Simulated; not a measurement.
# Formation energy and levels of the complex V_Zn-H1 in ZnSe (F-43m)

Charge states of V_Zn-H1 in ZnSe (F-43m), set against the band edges. Model: a cell of 64 host atoms with 1 Zn taken out and 1 H put in.

Main program and level: unnamed code; place-levels on LDA runs: charge-transition levels and formation energies with image-charge correction and potential alignment at the atomic sites.

## Step 1: The starting structure

The cell holds 64 atoms: 31 Zn, 32 Se and 1 H. Cell: a = 11.133 Å, b = 11.133 Å, c = 11.133 Å, α = 90.0°, β = 90.0°, γ = 90.0°. It derives from ZnSe (space group F-43m). Nearest the centre at fractional (0.500, 0.500, 0.500): H64 at 0.95 Å, Se8 at 2.41 Å, Se46 at 2.41 Å, Se31 at 2.41 Å, Se53 at 2.41 Å, Zn27 at 3.94 Å, Zn19 at 3.94 Å, Zn12 at 3.94 Å.

Coordinates:

```xyz
64
Lattice="11.1328 0.0000 0.0000 0.0000 0.0000 -11.1328 0.0000 11.1328 0.0000" Properties=species:S:1:pos:R:3 pbc="T T T"
Zn    0.0000    0.0000    0.0000
Zn    0.0000    2.7832   -2.7832
Zn    2.7832    2.7832    0.0000
Zn    2.7832    0.0000   -2.7832
Se    1.3916    4.1748   -1.3916
Se    1.3916    1.3916   -4.1748
Se    4.1748    1.3916   -1.3916
Se    4.1748    4.1748   -4.1748
Zn    0.0000    5.5664    0.0000
Zn    0.0000    8.3496   -2.7832
Zn    2.7832    8.3496    0.0000
Zn    2.7832    5.5664   -2.7832
Se    1.3916    9.7412   -1.3916
Se    1.3916    6.9580   -4.1748
Se    4.1748    6.9580   -1.3916
Se    4.1748    9.7412   -4.1748
Zn    0.0000    0.0000   -5.5664
Zn    0.0000    2.7832   -8.3496
Zn    2.7832    2.7832   -5.5664
Zn    2.7832    0.0000   -8.3496
Se    1.3916    4.1748   -6.9580
Se    1.3916    1.3916   -9.7412
Se    4.1748    1.3916   -6.9580
Se    4.1748    4.1748   -9.7412
Zn    0.0000    5.5664   -5.5664
Zn    0.0000    8.3496   -8.3496
Zn    2.7832    8.3496   -5.5664
Zn    2.7832    5.5664   -8.3496
Se    1.3916    9.7412   -6.9580
Se    1.3916    6.9580   -9.7412
Se    4.1748    6.9580   -6.9580
Se    4.1748    9.7412   -9.7412
Zn    5.5664    0.0000    0.0000
Zn    5.5664    2.7832   -2.7832
Zn    8.3496    2.7832    0.0000
Zn    8.3496    0.0000   -2.7832
Se    6.9580    4.1748   -1.3916
Se    6.9580    1.3916   -4.1748
Se    9.7412    1.3916   -1.3916
Se    9.7412    4.1748   -4.1748
Zn    5.5664    5.5664    0.0000
Zn    5.5664    8.3496   -2.7832
Zn    8.3496    8.3496    0.0000
Zn    8.3496    5.5664   -2.7832
Se    6.9580    9.7412   -1.3916
Se    6.9580    6.9580   -4.1748
Se    9.7412    6.9580   -1.3916
Se    9.7412    9.7412   -4.1748
Zn    5.5664    0.0000   -5.5664
Zn    5.5664    2.7832   -8.3496
Zn    8.3496    2.7832   -5.5664
Zn    8.3496    0.0000   -8.3496
Se    6.9580    4.1748   -6.9580
Se    6.9580    1.3916   -9.7412
Se    9.7412    1.3916   -6.9580
Se    9.7412    4.1748   -9.7412
Zn    5.5664    8.3496   -8.3496
Zn    8.3496    8.3496   -5.5664
Zn    8.3496    5.5664   -8.3496
Se    6.9580    9.7412   -6.9580
Se    6.9580    6.9580   -9.7412
Se    9.7412    6.9580   -6.9580
Se    9.7412    9.7412   -9.7412
H     5.0191    5.0191   -5.0191
```

Known beforehand: the electronic dielectric constant, 7.35, and the static one, 9.84, computed on the host (DFPT, PBEsol, on the LDA cell), and a cell off the functional's own equilibrium shifts the ionic part.

The cell's shortest repeat is 11.1 Å.

## Step 2: The runs of each charge state

A transition level is the Fermi level at which two charge states cost the same, so each charge needs its own total energy, at its own relaxed structure.

Each atom starts 0.05 Å or so off its site in a random direction: a symmetric start keeps its symmetry, and would miss off-centre moves and Jahn–Teller distortions. Forces are taken at the zone centre alone. The cell holds 1 electron more than the neutral one, with a uniform background that keeps it neutral on the whole.

The sampling was tested on the host first: at the k-points planned (1x1x1 Gamma-centred) its energy lies 0.044 eV an atom from the dense-mesh value, so the final energies take a denser sampling.

One of the inputs; charge, spin and start change from state to state.

qm1.relax_smeared/input.yaml reads:

```yaml
crystal:
  lattice:
    - [5.56637731, 0.0, 0.0]
    - [0.0, 0.0, -5.56637731]
    - [0.0, 5.56637731, 0.0]
  atoms:
    - { symbol: Zn, position: [0.0, 0.0, 0.0] }
    - { symbol: Zn, position: [0.0, 0.5, 0.5] }
    - { symbol: Zn, position: [0.5, 0.0, 0.5] }
    - { symbol: Zn, position: [0.5, 0.5, 0.0] }
    - { symbol: Se, position: [0.25, 0.25, 0.75] }
    - { symbol: Se, position: [0.25, 0.75, 0.25] }
    - { symbol: Se, position: [0.75, 0.25, 0.25] }
    - { symbol: Se, position: [0.75, 0.75, 0.75] }
  supercell: [2, 2, 2]
  defects:
    - { vacancy: 56 }
    - { interstitial: { symbol: H, position: [0.450841, 0.450841, 0.450841] } }
total_charge: -1
basis:
  ecutwfc: 420
  xc_grid: 2
hamiltonian:
  xc: lda
kpoints:
  mp_grid: { grid: [1, 1, 1] }
scf:
  occupations: { method: fermi_dirac, width: 0.01 }
  max_iter: 100
output:
  forces: true
  charged_corrections:
    epsilon: 7.35
    static_epsilon: 9.84
    defect_position: [0.5, 0.5, 0.5]
relax:
  f_tol: 0.01
  max_steps: 80
  random_displacement: { amplitude: 0.05, seed: 9884 }
checkpoint:
  write: "../qm1.relax_smeared.run"
  compress: false
  write_wavefunctions: true
  write_every: 100000
```

Launch:

```
> dft run input.yaml --threads 4 --pin off --max-ram 14131MiB --backend cpu --events-out ev --progress --plain --runs-dir out
```

The relaxed structure is kept and the sampling changed to a 2×2×2 shifted mesh.

The run of this state that the levels use, under LDA:

qm1.point/input.yaml reads:

```yaml
crystal:
  checkpoint: "../qm1.relax_smeared.run"
  host: checkpoint
total_charge: -1
basis:
  ecutwfc: 420
  xc_grid: 2
hamiltonian:
  xc: lda
kpoints:
  mp_grid: { grid: [2, 2, 2], shift: [0.5, 0.5, 0.5] }
scf:
  occupations: { method: fermi_dirac, width: 0.01 }
  max_iter: 100
output:
  forces: true
  eigenvalues: true
  charged_corrections:
    epsilon: 7.35
    static_epsilon: 9.84
    defect_position: [0.5, 0.5, 0.5]
  eigenstates: { localisation: true }
  populations: true
  band_densities: [{ bands: [v1, v1] }, { bands: [c1, c1] }]
  write_density: true
  write_potential: true
  volumetric_format: npy
checkpoint:
  write: "../qm1.point.run"
  compress: false
  write_wavefunctions: false
  write_every: 100000
```

Relaxations under LDA at the zone centre alone; times on 4 threads of Arm Neoverse V2, shared host:

```
charge  moment (μB)  occupations    outcome  steps  largest displacement against the far atoms (Å)     time
    −1            0  fermi-dirac  converged      6                                            0.18     99 s
     0            1  fermi-dirac  converged      5                                            0.17  3.6 min
```

Single points under LDA at a 2×2×2 shifted mesh; times on 4 threads of Arm Neoverse V2, shared host:

```
charge  moment (μB)  occupations    outcome     time
    −1            0  fermi-dirac  converged  5.4 min
     0            1  fermi-dirac  converged   11 min
```

Distances (Å) from the ideal centre to the nearest atoms after relaxation with LDA:

```
charge  moment (μB)      1.       2.       3.       4.       5.       6.
    −1            0  H 1.08  Se 2.23  Se 2.24  Se 2.24  Se 2.58  Zn 3.84
     0            1  H 1.08  Se 2.24  Se 2.24  Se 2.24  Se 2.58  Zn 3.84
```

## Step 3: place-levels, LDA

A charged cell interacts with its images and the background, and its potential has another zero than the host's. place-levels removes the first by a point-charge model, screened by the static dielectric constant since the ions have relaxed around the charge, and the second by comparing potentials at atoms far from the defect.

The host is a run of the defect-free crystal in the same cutoffs, grids and k-points, so that basis and sampling errors cancel in part in the differences. Its band edges come from a run of the primitive cell that searches the zone for them. Chemical potentials are energies per atom of Zn (hcp) and H (H2 molecule), run with the same functional and cutoff.

levels.point.yaml reads:

```yaml
host:
  run: host.point.run
  levels_from: { run: edges.point.run }
states: [qm1.point.run, q0_M1.point.run]
geometry_from:
  qm1.point.run: qm1.relax_smeared.run
  q0_M1.point.run: q0_M1.relax_smeared.run
chemical_potentials:
  Zn:
    energy: -3246.255129
    dataset: "<sha256 of the dataset>"
  H:
    energy: -15.478237
    dataset: "<sha256 of the dataset>"
epsilon: 7.35
static_epsilon: 9.84
vertical:
  - { from: qm1.point.run, to: qm1.point_neutral.run }
```

Launch:

```
> dft place-levels levels.point.yaml -- --threads 4 --pin off --max-ram 14131MiB
```

Numbers of over 12 decimals in the logs are rounded to 6 here.

Log:

```text
[... repeated set-up lines and file paths are left out, and long positions are rounded to six places ...]
(0/-1) 0.114 eV above the valence edge, 1.139 eV under the conduction edge
formation energy of charge 0: +2.377 eV with the Fermi level at the valence edge
formation energy of charge -1: +2.491 eV with the Fermi level at the valence edge
vertical -1 to 0: no energy, since no alignment is typed
  the change from vertical[0].from (qm1.point.run) to vertical[0].to (qm1.point_neutral.run): by its potential at epsilon 7.35 it stands at 0.595 0.595 0.596, with an rms radius of about 6.1 Å (3.5 3.5 3.5 Å across the planes of the cell's vectors); [...]
  edges by lda of host.levels_from (edges.point.run), its mesh sampled to repeats of 35.42 Å (the valence edge +0.170 eV and the conduction edge -1.026 eV from those of the host's own run), gap 1.253 eV; the host is sampled to repeats of 31.49 Å
  the defect's cells are sampled to repeats of 31.49 Å, like sampling
  charge 0: +0.007 eV for its dipole among its images, +0.000 omitted
  states[1] (q0_M1.point.run): levels filled in part (TS 0.006 eV): its energy is of no whole electron's
  charge -1: -272946.7365 eV with its correction of +0.330 eV, at epsilon 9.84, aligned at sites: -0.1317 eV, mean over 35 atomic sites at or beyond 5.57 Å from the defect at [0.5000, 0.5000, 0.5000], with +0.000000 for the charge's moments and without [...]
  of states[1] (q0_M1.point.run): its displacements don't fall off away from the defect: farther atoms stand 0.017 Å off the host's places. [...]
  of states[0] (qm1.point.run): it parts from the run at its places by a charge that spreads by about 3.5 Å along one vector (1.9 Å or more is wide), by its potential at epsilon 7.35, taken for that of held ions (one typed too small widens it), where the cell [...]
  of vertical[0].from (qm1.point.run): its displacements don't fall off away from the defect: farther atoms stand 0.016 Å off the host's places. [...]
  vertical[0].to (qm1.point_neutral.run): levels filled in part (TS 0.006 eV): its energy is of no whole electron's
  of vertical[0].to (qm1.point_neutral.run): its displacements don't fall off away from the defect: farther atoms stand 0.016 Å off the host's places. [...]
```

It took 0.21 s on 4 threads of Arm Neoverse V2, shared host.

Levels between the charges placed, in eV above the valence top:

```
     gap (eV)  (0/−1)
LDA      1.25    0.11
```

Corrections by state:

```
charge  moment (μB)  image terms and alignment (eV)  band filling (eV)  ε used  over the lowest of its charge, as the program ranks them, band filling apart (eV)
     0          1.0                           0.007                  -       -                                                                              0.000
    −1          0.0                           0.330                  -    9.84                                                                              0.000
```

The charged structures listed were also run neutral, and place-levels reads from each pair, by the potential or the spins, how wide the charge is by which they differ; that can be the carrier of either run.

```
charge  rms radius (Å)  spread where it is widest against the cell (Å)  wide from (Å)  reading
    −1             6.1                                            3.50           1.93     wide
```

The neutral runs of these pairs need not share the spin of the lowest neutral state, and very wide values only mean spread over the cell.

From the program's caveats on the states, each cut to its opening words:

- charge 0 (1 μB): its displacements don't fall off away from the defect: farther atoms stand 0.017 Å off the host's places
- charge −1: it parts from the run at its places by a charge that spreads by about 3.5 Å along one vector (1.9 Å or more is wide), by its potential at epsilon 7.35, taken [...]
- charge −1: its displacements don't fall off away from the defect: farther atoms stand 0.016 Å off the host's places

Chemical potentials of the elements' reference phases, run alike. Formation energy by charge state (elemental references; gap 1.25 eV):

```
charge  at valence top (eV)  at conduction bottom (eV)  correction included (eV)
     0                 2.38                       2.38                      0.01
    −1                 2.49                       1.24                      0.33
```

| Fermi level (eV) | lowest formation energy (eV) |
| --- | --- |
| 0.00 | 2.38 |
| 0.11 | 2.38 |
| 0.23 | 2.26 |
| 0.34 | 2.15 |
| 0.46 | 2.04 |
| 0.57 | 1.92 |
| 0.68 | 1.81 |
| 0.80 | 1.69 |
| 0.91 | 1.58 |
| 1.03 | 1.47 |
| 1.14 | 1.35 |
| 1.25 | 1.24 |

## Step 4: Effect of the sampling

The relaxations' own energies give the levels at their sampling, for comparison.

levels.relax_mesh.yaml reads:

```yaml
host:
  run: host.relax.run
  levels_from: { run: edges.relax.run }
states: [qm1.relax_smeared.run, q0_M1.relax_smeared.run]
chemical_potentials:
  Zn:
    energy: -3246.255129
    dataset: "<sha256 of the dataset>"
  H:
    energy: -15.478237
    dataset: "<sha256 of the dataset>"
```

Launch:

```
> dft place-levels levels.relax_mesh.yaml -- --threads 4 --pin off --max-ram 14131MiB
```

Log:

```text
(0/-1) 0.301 eV above the valence edge, 0.951 eV under the conduction edge
formation energy of charge 0: +2.142 eV with the Fermi level at the valence edge
formation energy of charge -1: +2.443 eV with the Fermi level at the valence edge
  edges by lda of host.levels_from (edges.relax.run), its mesh sampled to repeats of 35.42 Å (the valence edge -0.036 eV and the conduction edge -0.015 eV from those of the host's own run), gap 1.253 eV; the host is sampled to repeats of 11.13 Å
[... the lines on each state left out ...]
```

The job ended after 0.09 s (4 threads).

Levels between neighbouring charges, in eV above the valence top:

```
                       gap (eV)  (0/−1)
the zone centre alone      1.25    0.30
 a 2×2×2 shifted mesh      1.25    0.11
```

Going from the zone centre alone to a 2×2×2 shifted mesh moves the levels that carry no band-filling term by up to 0.19 eV and formation energies against the elements by up to 0.24 eV.

## Step 5: Summary of results

```
gap of the host                                                             : 1.25 eV (LDA)
level (0/minus 1)                                                           : 0.11 eV above the valence top
lowest of the charges placed, just above the valence top (0.02 eV)          : 0
lowest of the charges placed, just below the conduction bottom (0.02 eV)    : −1
lowest formation energy at mid-gap of the charges run, elemental references : 1.86 eV
```

**Reading.** Of the charges placed (−1 and 0), the lowest changes at 0.11 eV (0/−1) above the valence top, in a gap of 1.25 eV. (0/−1) lies nearer to a band edge than the share of the finite-size correction in it (0.32 eV), and that correction holds for a localised charge alone. (0/−1) lies 0.11 eV from a band edge, less than the doubt on such levels. Charges above 0 and below −1 were not placed, so these runs say nothing of levels that involve them. States placed: 0 at 1 μB; −1 at 0 μB. Other spin states or structures, where not listed, weren't placed. H is taken at its element; compounds, which aren't counted here, bound the chemical potentials and would shift these formation energies. Going from the zone centre alone to a 2×2×2 shifted mesh moves the levels that carry no band-filling term by up to 0.19 eV and formation energies against the elements by up to 0.24 eV. Limits: LDA makes the gap too small and tends to spread out bound carriers.

[Logs are printed without paths, hosts, clocks, repeated set-up lines and the standing remarks that a program may print on its own settings, such as how far it seeks lower states.]

[Hosts, paths, dates, database ids (printed as entryN), source tags and the programs' standing remarks are cut or masked in the printed files.]

[Where a table of states has a column of steps, it counts the stored structures, which are thinned; the runs took as many ionic steps or more.]

[A defect's name tells the site on which it was built; relaxed atoms can leave that site.]

[For some hosts the program warned that the k-mesh of the response run may be too coarse for force constants and the static dielectric constant; such warnings are not shown here.]
